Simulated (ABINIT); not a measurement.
# Beyond one shot: Na2H6Pt (Fm-3m)

How far does self-consistency move the gap of Na2H6Pt (Fm-3m)?

Method: LDA and many-body steps on it, plane waves, in ABINIT 10.8.3.

## 1. Set-up

The structure is cubic, space group Fm-3m (No. 225). The conventional cell has a = 7.259 Å, b = 7.259 Å, c = 7.259 Å, α = 90.00°, β = 90.00°, γ = 90.00°. Na has 12 H at 2.57 Å nearest. H has 1 Pt at 1.64 Å and 4 H at 2.32 Å and 4 Na at 2.57 Å nearest. Nearest to Pt lie 6 H at 1.64 Å. Farther neighbours are not listed.

The cell and positions are those that the Materials Project relaxed with its own functionals (PBE, PBE+U or r2SCAN), kept fixed. Spin-orbit coupling is left out unless a step names it.

## 2. Empty states on the mesh, 2×2×2 mesh, 66 bands

This step: ABINIT 10.8.3; DFT, LDA, plane waves, norm-conserving pseudopotentials.

The sums over transitions need many empty states on a uniform mesh; this step solves for them.

Contents of run.abi:

```
acell 3*1.0 Angstrom
rprim 
  0.000000000000 3.629315950000 3.629315950000
  3.629315950000 0.000000000000 3.629315950000
  3.629315950000 3.629315950000 0.000000000000
ntypat 3
znucl 11 1 78
natom 9
typat 1 1 2 2 2 2 2 2 3
xred 
  0.750000000000 0.750000000000 0.750000000000
  0.250000000000 0.250000000000 0.250000000000
  0.774464350000 0.774464350000 0.225535650000
  0.225535650000 0.774464350000 0.225535650000
  0.774464350000 0.225535650000 0.225535650000
  0.225535650000 0.225535650000 0.774464350000
  0.774464350000 0.225535650000 0.774464350000
  0.225535650000 0.774464350000 0.774464350000
  0.000000000000 0.000000000000 0.000000000000
pp_dirpath "pseudos"
pseudos "Na.upf, H.upf, Pt.upf"
ecut 38
ngkpt 2 2 2
nshiftk 1
shiftk 0 0 0
kptopt 1
chksymbreak 0
iscf -2
irdden 1
istwfk *1
nband 66
nbdbuf 6
tolwfr 1e-09
nstep 60
prtvol 0
indata_prefix "in"
outdata_prefix "out"
tmpdata_prefix "tmp"
```

The run is started by

```
OMP_NUM_THREADS=1 mpirun -n 4 abinit run.abi > log
```

Numbers of over 12 decimals in the logs are rounded to 6 here.

The program printed:

```text
.Version 10.8.3 of ABINIT. v10.8.2 released Aug 2026.

 Symmetries : space group Fm -3 m (#225); Bravais cF (face-center cubic)
[... echo of the input left out ...]
== DATASET  1 ==================================================================
-   mpi_nproc: 4, omp_nthreads: 1 (-1 if OMP is not activated)
-    --> not optimal distribution: autoparal keyword recommended in input file <--

--- !DatasetInfo
iteration_state: {dtset: 1, }
dimensions: {natom: 9, nkpt: 3, mband: 66, nsppol: 1, nspinor: 1, nspden: 1, mpw: 7239, }
cutoff_energies: {ecut:  38.0, pawecutdg:  -1.0, }
[...]
0.96153    0.97152    0.97152    0.97152    1.03416    1.03416    1.03416    1.04423
   1.07819    1.07819    1.07819    1.09349    1.09349    1.09349    1.12146    1.12146
   1.15993    1.16134
 prteigrs : prtvol=0 or 1, do not print more k-points.

== END DATASET(S) ==============================================================
================================================================================

 -outvars: echo values of variables after computation  --------
            nband          66
             nkpt           3
          spgroup         225
 [... the other variables as echoed above ...]

 Calculation completed.
```

Elapsed: 16 s, on 4 MPI ranks of Arm Neoverse V1, shared host; peak memory 0.32 GiB.

Numbers from this step:

```yaml
gap: 3.341 eV
k_of_the_valence_top: 0.5, 0, 0
k_of_the_conduction_bottom: 0.5, 0.5, 0
least_direct_gap: 4.115 eV
k_points_computed: 3
lowest_point_of_the_top_converged_band_above_the_valence_top: 29.49 eV
```

On this mesh the gap is 3.341 eV.

The density comes from a self-consistent run that is not shown.

## 3. Screening, 2×2×2 mesh, 60 bands, screening to 87.1 eV

The RPA dielectric matrix is built and inverted for each q.

This step: RPA screening on LDA, plane waves, norm-conserving pseudopotentials.

run.abi: that of step 2 with these lines changed.

```diff
@@ -27,10 +27,11 @@
 chksymbreak 0
-iscf -2
-irdden 1
 istwfk *1
-nband 66
-nbdbuf 6
-tolwfr 1e-09
-nstep 60
-prtvol 0
+occopt 1
+irdwfk 1
+optdriver 3
+nband 60
+ecuteps 3.2
+inclvkb 2
+awtr 1
+symchi 1
 indata_prefix "in"
```

The program printed:

```text
.Version 10.8.3 of ABINIT. v10.8.2 released Aug 2026.

 Symmetries : space group Fm -3 m (#225); Bravais cF (face-center cubic)
[... echo of the input left out ...]
== DATASET  1 ==================================================================
-   mpi_nproc: 4, omp_nthreads: 1 (-1 if OMP is not activated)

--- !DatasetInfo
iteration_state: {dtset: 1, }
dimensions: {natom: 9, nkpt: 3, mband: 60, nsppol: 1, nspinor: 1, nspden: 1, mpw: 7239, }
cutoff_energies: {ecut:  38.0, pawecutdg:  -1.0, }
electrons: {nelect:   4.20000000E+01, charge:   0.00000000E+00, occopt:   1.00000000E+00, tsmear:   1.00000000E-02, }

 SCREENING: Calculation of the susceptibility and dielectric matrices

 Based on a program developped by R.W. Godby, V. Olevano, G. Onida, and L. Reining.
 Incorporated in ABINIT by V. Olevano, G.-M. Rignanese, and M. Torrent.
.Using double precision arithmetic ; gwpc =  8

[... cell and pseudopotentials left out ...]
--------------------------------------------------------------------------------

 ==== K-mesh for the wavefunctions ====
 Number of points in the irreducible wedge :     3
[... list of points left out ...]
 Together with 48 symmetry operations and time-reversal symmetry
 yields     8 points in the full Brillouin Zone.

 ==== Q-mesh for the screening function ====
 Number of points in the irreducible wedge :     3
[... list of points left out ...]
 Together with 48 symmetry operations and time-reversal symmetry
 yields     8 points in the full Brillouin Zone.

 setmesh: FFT mesh size selected  =    36x   36x   36
          total number of points  =        46656

 vcoul_init : cutoff-mode = AUXILIARY_FUNCTION
 q-points for optical limit:   1
     1)      0.000010    0.000020    0.000030

- screening: taking advantage of time-reversal symmetry
- Maximum band index for partially occupied states nbvw = 21
- Remaining bands to be divided among processors   nbcw = 39
- Number of bands treated by each node ~9

 Number of electrons calculated from density =   42.0000; Expected =   42.0000
 average of density, n =  0.065095
 r_s =    1.5421
 omega_plasma =   24.6110 [eV]

 calculating chi0 at frequencies [eV] :
  1    0.000000E+00    0.000000E+00
  2    0.000000E+00    2.461103E+01

--------------------------------------------------------------------------------
  q-point number  1        q = ( 0.000000, 0.000000, 0.000000) [r.l.u.]
--------------------------------------------------------------------------------
[... chi0 elements left out ...]
 For q-point:  0.000010 0.000020 0.000030
  dielectric constant =   4.1003
  dielectric constant without local fields =   5.0682

  Average fulfillment of the sum rule on Im[epsilon] for q-point    1 :     32.21  [%]
[... wings left out ...]
  q-point number  2        q = ( 0.500000, 0.000000, 0.000000) [r.l.u.]
--------------------------------------------------------------------------------
[... chi0 elements left out ...]
  Average fulfillment of the sum rule on Im[epsilon] for q-point    2 :     39.52  [%]

 [... 1 further q-points ...]
```

The job ended after 7.7 s (4 MPI ranks; peak memory 1.2 GiB).

This step gave:

```yaml
eps_infinity_with_local_fields_on_this_mesh_along_the_program_s_q_direction: 4.100
the_same_without_local_fields: 5.068
plasma_frequency: 24.61 eV
plane_waves_in_the_screening_matrix: 169
```

Local fields lower ε∞ by 19 %. On a Γ-centred mesh this coarse the value itself is usually too large, while a short band sum pulls it down.

## 4. G0W0

The self-energy is evaluated for the states that the input lists, and the levels follow from it, in one-shot runs by the linearised quasiparticle equation.

This step: G0W0 on LDA, plane waves, norm-conserving pseudopotentials.

run.abi: that of step 3 with these lines changed.

```diff
@@ -30,8 +30,19 @@
 irdwfk 1
-optdriver 3
+optdriver 4
 nband 60
+gwcalctyp 0
+ecutsigx 38
+symsigma 1
+nkptgw 3
+kptgw 
+  0.5000000000 0.0000000000 0.0000000000
+  0.5000000000 0.5000000000 0.0000000000
+  0.0000000000 0.0000000000 0.0000000000
+bdgw 
+  20 23
+  20 23
+  19 24
 ecuteps 3.2
-inclvkb 2
-awtr 1
-symchi 1
+irdscr 1
+ppmodel 1
 indata_prefix "in"
```

The program printed:

```text
.Version 10.8.3 of ABINIT. v10.8.2 released Aug 2026.

 Symmetries : space group Fm -3 m (#225); Bravais cF (face-center cubic)
[... echo of the input left out ...]
== DATASET  1 ==================================================================
-   mpi_nproc: 4, omp_nthreads: 1 (-1 if OMP is not activated)

--- !DatasetInfo
iteration_state: {dtset: 1, }
dimensions: {natom: 9, nkpt: 3, mband: 60, nsppol: 1, nspinor: 1, nspden: 1, mpw: 7239, }
cutoff_energies: {ecut:  38.0, pawecutdg:  -1.0, }
electrons: {nelect:   4.20000000E+01, charge:   0.00000000E+00, occopt:   1.00000000E+00, tsmear:   1.00000000E-02, }

 SIGMA: Calculation of the GW corrections

 Based on a program developped by R.W. Godby, V. Olevano, G. Onida, and L. Reining.
 Incorporated in ABINIT by V. Olevano, G.-M. Rignanese, and M. Torrent.
.Using double precision arithmetic ; gwpc =  8

[... cell and pseudopotentials left out ...]
--------------------------------------------------------------------------------

 ==== K-mesh for the wavefunctions ====
 Number of points in the irreducible wedge :     3
[... list of points left out ...]
 Together with 48 symmetry operations and time-reversal symmetry
 yields     8 points in the full Brillouin Zone.

 ==== Q-mesh for screening function ====
 Number of points in the irreducible wedge :     3
[... list of points left out ...]
 Together with 48 symmetry operations and time-reversal symmetry
 yields     8 points in the full Brillouin Zone.

 vcoul_init : cutoff-mode = AUXILIARY_FUNCTION
 q-points for optical limit:   1
     1)      0.000010    0.000020    0.000030
 setmesh: FFT mesh size selected  =    54x   54x   54
          total number of points  =       157464

 Number of electrons calculated from density =   42.0000; Expected =   42.0000
 average of density, n =  0.065095
 r_s =    1.5421
 omega_plasma =   24.6110 [eV]

 === KS Band Gaps ===
  >>>> For spin  1
   Minimum direct gap =   4.1149 [eV], located at k-point      :   0.5000  0.5000  0.0000
   Fundamental gap    =   3.3410 [eV], Top of valence bands at :   0.5000  0.0000  0.0000
                                       Bottom of conduction at :   0.5000  0.5000  0.0000
 SIGMA fundamental parameters:
 PLASMON POLE MODEL  1
 number of plane-waves for SigmaX                 7239
 number of plane-waves for SigmaC and W            169
 number of plane-waves for wavefunctions          7239
 number of bands                                    60
 number of independent spin polarizations            1
 number of spinorial components                      1
 number of k-points in IBZ                           3
 number of q-points in IBZ                           3
 number of symmetry operations                      48
 number of k-points in BZ                            8
 number of q-points in BZ                            8
 number of frequencies for dSigma/dE                 9
 frequency step for dSigma/dE [eV]                0.25
 number of omega for Sigma on real axis              0
 max omega for Sigma on real axis  [eV]           0.00
 zcut for avoiding poles [eV]                     0.10

 EPSILON^-1 parameters (SCR file):
 dimension of the eps^-1 matrix on file            169
 dimension of the eps^-1 matrix used               169
 number of plane-waves for wavefunctions          7239
 number of bands                                    60
 number of q-points in IBZ                           3
 number of frequencies                               2
 number of real frequencies                          1
 number of imag frequencies                          1

 matrix elements of self-energy operator (all in [eV])

 Perturbative Calculation

--- !SelfEnergy_ee
iteration_state: {dtset: 1, }
kpoint     : [   0.500,    0.000,    0.000, ]
spin       : 1
KS_gap     :    5.659
QP_gap     :    7.997
Delta_QP_KS:    2.338
data: !SigmaeeData |
     Band     E0 <VxcDFT>   SigX SigC(E0)      Z dSigC/dE  Sig(E)    E-E0       E
       20   0.268 -12.043 -14.985   2.284   0.817  -0.223 -12.581  -0.538  -0.270
       21   0.268 -12.043 -14.985   2.284   0.817  -0.223 -12.581  -0.538  -0.270
       22   5.927 -13.071  -8.494  -2.410   0.830  -0.204 -11.272   1.800   7.726
       23   5.927 -13.071  -8.494  -2.410   0.830  -0.204 -11.272   1.800   7.726

--- !SelfEnergy_ee
iteration_state: {dtset: 1, }
kpoint     : [   0.500,    0.500,    0.000, ]
spin       : 1
KS_gap     :    4.115
QP_gap     :    6.337
Delta_QP_KS:    2.222
data: !SigmaeeData |
     Band     E0 <VxcDFT>   SigX SigC(E0)      Z dSigC/dE  Sig(E)    E-E0       E
       20  -0.506 -11.507 -14.575   2.289   0.815  -0.227 -12.143  -0.636  -1.142
       21  -0.506 -11.507 -14.575   2.289   0.815  -0.227 -12.143  -0.636  -1.142
[...]
--- !SelfEnergy_ee
iteration_state: {dtset: 1, }
kpoint     : [   0.000,    0.000,    0.000, ]
spin       : 1
KS_gap     :    5.839
QP_gap     :    8.079
Delta_QP_KS:    2.240
data: !SigmaeeData |
     Band     E0 <VxcDFT>   SigX SigC(E0)      Z dSigC/dE  Sig(E)    E-E0       E
[...]
22   5.910  -9.452  -4.524  -2.955   0.846  -0.182  -7.783   1.668   7.578
       23   7.578 -14.647  -9.643  -2.512   0.817  -0.224 -12.612   2.036   9.614
       24   7.578 -14.647  -9.643  -2.512   0.817  -0.224 -12.612   2.036   9.614

 New Fermi energy :        9.048394E-02 Ha ,    2.462194E+00 eV

 === QP Band Gaps ===
  >>>> For spin  1
   Minimum direct gap =   6.3368 [eV], located at k-point      :   0.5000  0.5000  0.0000
   Fundamental gap    =   5.4650 [eV], Top of valence bands at :   0.5000  0.0000  0.0000
                                       Bottom of conduction at :   0.5000  0.5000  0.0000

== END DATASET(S) ==============================================================
================================================================================

 -outvars: echo values of variables after computation  --------
           etotal      0.0000000000E+00
            nband          60
             nkpt           3
          spgroup         225
 [... the other variables as echoed above ...]

 Calculation completed.
```

It took 5.5 s on 4 MPI ranks; peak memory 0.84 GiB; 22 s of CPU time.

Numbers from this step:

- G0W0 gap on the points computed: 5.465 eV
- starting gap on the mesh: 3.341 eV
- k of the valence top: 0.5, 0, 0
- k of the conduction bottom: 0.5, 0.5, 0
- Z at the valence top: 0.817
- Z at the conduction bottom: 0.837
- least direct G0W0 gap on the computed points: 6.337 eV

The gap on the mesh goes from 3.34 eV to 5.46 eV, a correction of +2.12 eV.

## 5. Self-consistent COHSEX, cycle 1

This step: self-consistent COHSEX on LDA, plane waves, norm-conserving pseudopotentials.

run.abi: that of step 4 with these lines changed.

```diff
@@ -32,17 +32,17 @@
 nband 60
-gwcalctyp 0
+gwcalctyp 27
 ecutsigx 38
-symsigma 1
+symsigma 0
 nkptgw 3
 kptgw 
+  0.0000000000 0.0000000000 0.0000000000
   0.5000000000 0.0000000000 0.0000000000
   0.5000000000 0.5000000000 0.0000000000
-  0.0000000000 0.0000000000 0.0000000000
 bdgw 
-  20 23
-  20 23
-  19 24
+  13 27
+  13 27
+  13 27
 ecuteps 3.2
 irdscr 1
-ppmodel 1
+rhoqpmix 0.3
 indata_prefix "in"
```

The program printed:

```text
.Version 10.8.3 of ABINIT. v10.8.2 released Aug 2026.

 Symmetries : space group Fm -3 m (#225); Bravais cF (face-center cubic)
[... echo of the input left out ...]
== DATASET  1 ==================================================================
-   mpi_nproc: 4, omp_nthreads: 1 (-1 if OMP is not activated)

--- !DatasetInfo
iteration_state: {dtset: 1, }
dimensions: {natom: 9, nkpt: 3, mband: 60, nsppol: 1, nspinor: 1, nspden: 1, mpw: 7239, }
cutoff_energies: {ecut:  38.0, pawecutdg:  -1.0, }
electrons: {nelect:   4.20000000E+01, charge:   0.00000000E+00, occopt:   1.00000000E+00, tsmear:   1.00000000E-02, }

 SIGMA: Calculation of the GW corrections

 Based on a program developped by R.W. Godby, V. Olevano, G. Onida, and L. Reining.
 Incorporated in ABINIT by V. Olevano, G.-M. Rignanese, and M. Torrent.
.Using double precision arithmetic ; gwpc =  8

[... cell and pseudopotentials left out ...]
--------------------------------------------------------------------------------

 ==== K-mesh for the wavefunctions ====
 Number of points in the irreducible wedge :     3
[... list of points left out ...]
 Together with 48 symmetry operations and time-reversal symmetry
 yields     8 points in the full Brillouin Zone.

 ==== Q-mesh for screening function ====
 Number of points in the irreducible wedge :     3
[... list of points left out ...]
 Together with 48 symmetry operations and time-reversal symmetry
 yields     8 points in the full Brillouin Zone.

 vcoul_init : cutoff-mode = AUXILIARY_FUNCTION
 q-points for optical limit:   1
     1)      0.000010    0.000020    0.000030
 setmesh: FFT mesh size selected  =    54x   54x   54
          total number of points  =       157464

 Number of electrons calculated from density =   42.0000; Expected =   42.0000
[...]
--- !SelfEnergy_ee
iteration_state: {dtset: 1, }
kpoint     : [   0.500,    0.000,    0.000, ]
spin       : 1
KS_gap     :    5.659
QP_gap     :    8.727
Delta_QP_KS:    3.069
data: !SigmaeeData |
     Band     E_DFT   <VxcDFT>   E(N-1)  <Hhartree>   SigX  SigC[E(N-1)]    Z     dSigC/dE  Sig[E(N)]  DeltaE  E(N)_pert E(N)_diago
[...]
--- !SelfEnergy_ee
iteration_state: {dtset: 1, }
kpoint     : [   0.500,    0.500,    0.000, ]
spin       : 1
KS_gap     :    4.115
QP_gap     :    6.988
Delta_QP_KS:    2.873
data: !SigmaeeData |
     Band     E_DFT   <VxcDFT>   E(N-1)  <Hhartree>   SigX  SigC[E(N-1)]    Z     dSigC/dE  Sig[E(N)]  DeltaE  E(N)_pert E(N)_diago
[...]
26    10.709    -9.385    10.709    20.095    -4.114    -4.425     1.000     0.000    -8.539     0.846    11.555    11.559
       27    10.709    -9.385    10.709    20.095    -4.114    -4.427     1.000     0.000    -8.541     0.844    11.554    11.563

 New Fermi energy :        4.118998E-02 Ha ,    1.120836E+00 eV

 === QP Band Gaps ===
  >>>> For spin  1
   Minimum direct gap =   7.0030 [eV], located at k-point      :   0.5000  0.5000  0.0000
   Fundamental gap    =   6.1730 [eV], Top of valence bands at :   0.5000  0.0000  0.0000
                                       Bottom of conduction at :   0.5000  0.5000  0.0000

 writing QP data on file : out_QPS

 Convergence of QP corrections
 >>>>> For spin  1 <<<<<
.  kptgw no:  1; Maximum DeltaE = (   0.000   0.000) for band index:  1
.  kptgw no:  2; Maximum DeltaE = (  -1.993   0.000) for band index:  1
.  kptgw no:  3; Maximum DeltaE = (  -2.401   0.000) for band index:  1

== END DATASET(S) ==============================================================
================================================================================

 -outvars: echo values of variables after computation  --------
           etotal      0.0000000000E+00
            nband          60
             nkpt           3
          spgroup         225
 [... the other variables as echoed above ...]

 Calculation completed.
```

Run time: 10 s. Hardware: 4 MPI ranks; peak memory 1.3 GiB.

Numbers from this step:

```yaml
quasiparticle_gap_on_the_points_computed: 6.173 eV
gap_of_the_density_functional_on_the_mesh: 3.341 eV
k_of_the_valence_top: 0.5, 0, 0
k_of_the_conduction_bottom: 0.5, 0.5, 0
z_at_the_valence_top: 1
z_at_the_conduction_bottom: 1
least_direct_quasiparticle_gap_on_the_computed_points: 7.003 eV
```

Against G0W0 in ABINIT (2×2×2 mesh, 60 bands, screening to 87.1 eV, Godby-Needs plasmon pole), the gap moves by +0.708 eV.

(Continued in part 2 of 3.)

[Paths, hosts, dates, memory and timing lines, banners, echoed tables and standing remarks are left out of the program output.]

[Logs are printed without paths, hosts, clocks, repeated set-up lines and the standing remarks that a program may print on its own settings, such as how far it seeks lower states.]

[Runs of the session that timed out or met a known fault of the program may be left out.]

[Hosts, paths, dates, database ids (printed as entryN), source tags and the programs' standing remarks are cut or masked in the printed files.]

[G0W0 gaps are taken among the corrected bands and points alone; a level outside them can change the order at an edge.]

[Where the unnamed code stands beside ABINIT at settings called matched, ABINIT's density can come from a denser mesh and the files from another edition; pairs whose starting gaps differed by over 0.03 eV were left out, so agreement reads better than it is.]
